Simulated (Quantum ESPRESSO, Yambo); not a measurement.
An input for Yambo 5.3.0 (P2Ru (Pnnm)):

```
optics
bss
bse
em1s
dipoles
rim_cut
RandQpts= 1000000
RandGvec= 1 RL
Chimod= "HARTREE"
BSKmod= "SEX"
BSEmod= "coupling"
BSSmod= "d"
BSENGexx= 30 Ry
BSENGBlk= 6 Ry
% BSEQptR
 1 | 1 |
%
% BSEBands
 23 | 30 |
%
% BEnRange
 0 | 5 | eV
%
% BDmRange
 0.1 | 0.1 | eV
%
BEnSteps= 101
% BLongDir
 1 | 0 | 0 |
%
% BndsRnXs
 1 | 85 |
%
NGsBlkXs= 6 Ry
% LongDrXs
 1 | 1 | 1 |
%
% KfnQP_E
 0.052 | 1.0 | 1.0 |
%
WRbsWF
```

```sh
OMP_NUM_THREADS=2 mpirun -n 8 yambo -F bse6.in -J bse6,bse3_W -C bse6 > bse6.log
```

The stored states that it reads are on a 4×4×6 mesh. Symmetry: Pnnm, No. 58, orthorhombic system. The conventional cell has a = 5.117 Å, b = 5.891 Å, c = 2.871 Å, α = 90.00°, β = 90.00°, γ = 90.00°. Nearest to P lie 1 P at 2.23 Å and 3 Ru at 2.35 to 2.37 Å. Ru has 6 P at 2.35 to 2.37 Å nearest. Farther neighbours are not listed.

Q: How long will it take on 8 MPI ranks of Arm Neoverse V1, shared host, and how much memory?

It took 2 min; on shared hardware allow 59 s to 3.9 min. Peak host memory was 7.6 GiB.

The kernel grows as the square of the matrix size, and full diagonalisation as its cube.

[Paths, hosts, dates, memory and timing lines, banners, echoed tables and standing remarks are left out of the program output.]

[Logs are printed without paths, hosts, clocks, repeated set-up lines and the standing remarks that a program may print on its own settings, such as how far it seeks lower states.]

[Runs of the session that timed out or met a known fault of the program may be left out.]

[Hosts, paths, dates, database ids (printed as entryN), source tags and the programs' standing remarks are cut or masked in the printed files.]

[This study's Quantum ESPRESSO runs used version 7.5.]
